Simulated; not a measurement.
# TiPt (Pm-3m): a soft mode frozen in, part 3 of 3

Wanted: the energy along a soft mode of TiPt (Pm-3m) and the structure at the end.

DFT PBEsol, scalar-relativistic, plane waves, PAW; PAW set soft_1.

So far. Step 5 (Energy along the mode, all amplitudes (two of the runs …): The lowest of the steps tried is at 0.22 Å, 28.5 meV/atom below the parent; the bottom of the well need not coincide with a step. Step 7 (The new phase in its own primitive cell): The largest force component left is 0.22 meV/Å and the pressure is -0.001 GPa, within the tolerances set. The cell now holds 15.11 Å³/atom. The relaxed cell has a, b, c = 4.574, 2.739, 4.823 Å (conventional setting).

### Step 8. Modes of the new phase, k-mesh 10×16×10

A relaxed structure may still be a saddle point, so its zone-centre modes are computed. No field response is asked, since the mesh shows no gap.

input.yaml reads:

```yaml
crystal:
  lattice:
    - [4.5744321686, 0.0, 0.0]
    - [0.0, 2.7393611618, 0.0]
    - [0.0, 0.0, 4.8231438671]
  atoms:
    - { symbol: Ti, position: [0.25, 0.5, 0.6962802931] }
    - { symbol: Ti, position: [0.75, 0.5, 0.3037197069] }
    - { symbol: Pt, position: [0.25, 0.0, 0.1870365698] }
    - { symbol: Pt, position: [0.75, 0.0, 0.8129634302] }
kpoints:
  mp_grid: { grid: [10, 16, 10] }
hamiltonian:
  xc: pbesol
  pseudopotentials: { kind: paw, paw: { folder: soft_1 }, xc_functional: pbe }
scf:
  occupations: { method: methfessel_paxton, width: 0.2 }
output:
  eigenvalues: true
phonons:
  method: dfpt
```

Launch:

```console
dft run input.yaml --threads 4 --pin off --max-ram 10240MiB --backend cpu --events-out ev --progress --plain --runs-dir out
```

Numbers of over 12 decimals in the logs are rounded to 6 here.

Log:

```text
zone centre: on kpoints.mp_grid the ground state, and the responses unless they are solved on pairs of k-points, stand on 324 of the mesh's 1600 k-points, reduced under 4 symmetry operations, with k and −k counted as one. Each operation leaves every solved displacement unchanged or reverses it
[...]
Crystal: 4 atoms, lattice volume = 60.439 Å³
Basis set: ecut = 420 eV, 1167 PW (Γ), exchange–correlation on 64×40×72 points (8 copies of the dense FFT grid, shifted against one another)
Bands: 36, of which v1, the nominal top of the filled ones, is band 30 counted from 1 (29 counted from 0)
Symmetry: 8 space group operations
k-points: 324 of 1600 (irreducible under 4 space group operations, time reversal used)
[...]
SCF iter   1: F=—  HF=-29737.828848 eV  |F-HF|=—  |Δ(HF+E_count)|=         —  Δρ=3.97e-1  dr2=1.90e2  ethr=3.10e-3  ⟨swp⟩=4.6  Hψ=77476  notcnv=0
[...]
SCF iter  12: F=-29722.377726 eV  HF=-29722.377726 eV  |F-HF|=3.64e-12  |Δ(HF+E_count)|=  4.00e-11  S|Δr|=    0.00e0  Δρ=1.15e-7  dr2=8.07e-12  ethr=1.00e-12  ⟨swp⟩=10.1  Hψ=65490  notcnv=0
SCF 1 converged in 12 iterations: F = -29722.377726 eV  dr2 = 8.07e-12
[...]
DFPT response loops at Γ: preconditioner auto → Kerker (q_TF=auto, 2.725 Å⁻¹) (partly filled bands, converged f_vac=0.000); β = 1.00, the filter's whole step (`scf.mixing.beta` (0.50) is not read by the response loops under this deck's `scf.mixing.preconditioner`; to damp them name `kerker` or `kerker_dos`, under which they read `scf.mixing.beta`, and type it under 1.00, their step now; both keys bind the ground state too); Broyden in place of MSR1
SCF converged after 12 iterations
[...]
Free energy (F): -29722.377726 eV
[...]
Internal energy: -29722.378268 eV  (E = F + TS)
E sigma→0 (E₀):  -29722.377861 eV
Entropy (-TS):   0.000542 eV (0.135 meV/atom)
Fermi energy:    19.552908 eV
[...]
--- Band table (eV; the first three rows and the last of 324) ---
  k-point 0: bands = [... 26 lower, 17.3625, 17.4896, 18.5134, 19.3169, 19.3622, 19.5438, 20.2937, 21.4838, ... 8 higher]
  k-point 1: bands = [... 26 lower, 17.3840, 17.4742, 18.5036, 19.2867, 19.3433, 19.5112, 20.2487, 21.7184, ... 8 higher]
  k-point 2: bands = [... 26 lower, 17.4316, 17.4393, 18.4637, 19.2136, 19.3319, 19.4258, 20.1477, 21.7364, ... 8 higher]
  k-point 323: bands = [... 26 lower, 20.0078, 20.0078, 20.2189, 20.2189, 20.7385, 20.7385, 20.8688, 20.8688, ... 8 higher]
--- Phonons (Γ-DFPT): 6 representative perturbations + reference, on 324 of 1600 k-points (Σ response iterations 18) ---
  k mesh reduced under 4 symmetry operations, with k and −k counted as one. Each operation leaves every solved displacement unchanged or reverses it
  ASR residual: 2.636e-5 → 0.000e0 eV/Å²; symmetrization residual: 3.748e-6 eV/Å²
  ASR residual per site (eV/Å²): 1.34e-5 1.34e-5 2.64e-5 2.64e-5
  Γ frequencies (cm⁻¹): 0.00 0.00 0.00 69.98 82.68 104.43 120.34 167.64 182.33 193.51 236.82 256.96
  non-analytic LO–TO correction: not included (Born effective charges unavailable; polar crystals: no LO–TO splitting at Γ)
```

Elapsed: 2.1 min, on 4 threads of Arm Neoverse V2, shared host; peak memory 2.4 GiB.

Numbers from this step:

```yaml
sum_rule_residual_before_enforcement: 2.64e-5 eV/Å²
point_group: mmm
highest_optical_mode_at_the_zone_centre_no_lo_to_term: 257.0 cm⁻¹
lowest_optical_zone_centre_mode: 69.98 cm⁻¹
```

Patterns of degenerate modes are one choice out of their space. Modes at Γ, with each element's share of the kinetic energy:

```tsv
mode	frequency (cm⁻¹)	symmetry	Ti %	Pt %
1	0.0	acoustic	20	80
2	0.0	acoustic	20	80
3	0.0	acoustic	20	80
4	70.0	B3g	22	78
5	82.7	B2g	14	86
6	104.4	B3g	78	22
7	120.3	Ag	6	94
8	167.6	B2u	80	20
9	182.3	B1u	80	20
10	193.5	B3u	80	20
11	236.8	Ag	94	6
12	257.0	B2g	86	14
```

Displacements in mode 4 (70.0 cm⁻¹), the largest set to 1:
```
Ti1  0.00 -1.00  0.00
Ti2  0.00  1.00  0.00
Pt3  0.00  0.92  0.00
Pt4  0.00 -0.92  0.00
```

Displacements in mode 10 (193.5 cm⁻¹), the largest set to 1:
```
Ti1  1.00  0.00  0.00
Ti2  1.00  0.00  0.00
Pt3 -0.25  0.00  0.00
Pt4 -0.25  0.00  0.00
```

Before it was imposed, the acoustic sum rule was missed by 2.6e-5 eV/Å². Small misses are needed for a sound result but don't prove that mesh and cutoff are converged. The lowest optical mode is real, 70.0 cm⁻¹.

### Step 9. Outcome

| Item | Value |
| --- | --- |
| unstable mode of the parent | q = (0, -0.5, -0.5), 109i cm⁻¹ |
| depth at the lowest point sampled | 28.5 meV/atom |
| largest atomic shift at that point | 0.22 Å |
| space group reached (within 0.01 Å) | Pmma |
| energy gained over the parent (first relaxation, on the mesh of the frozen mode) | 165 meV/atom |
| volume per atom, phase reached | 15.1 Å³ |
| lowest optical zone-centre mode, phase reached | 70.0 cm⁻¹ |
| highest optical mode at the zone centre (no LO-TO term), phase reached | 257 cm⁻¹ |

**Reading.** Along this mode the structure falls into Pmma, 165 meV/atom below the parent. At the parent's cell the well is 28.45 meV/atom deep on the steps tried, with its lowest point at a shift of 0.22 Å. Relaxing atoms and cell changes the gain by +136.70 meV/atom against the lowest step (energies at zero smearing). Most of the total comes from this relaxation. The new phase has no imaginary mode at the zone centre of its cell; other wavevectors were not checked. Of the 4 patterns followed to their end from this parent, this one reaches the lowest energy. Each path keeps the symmetry of its pattern, so a lower phase may lie along a pattern not tried. With no gap, or one that is small against the smearing, the frequencies hang on the k mesh and the smearing, most of all near Kohn anomalies. Spin-orbit coupling is left out, which can matter for the heavy elements here. The PAW files were made for PBE and serve the other functionals too. A phonon run warned that its eigensolver left some bands unconverged in a pass.

[Logs are printed without paths, hosts, clocks, repeated set-up lines and the standing remarks that a program may print on its own settings, such as how far it seeks lower states.]

[Hosts, paths, dates, database ids (printed as entryN), source tags and the programs' standing remarks are cut or masked in the printed files.]
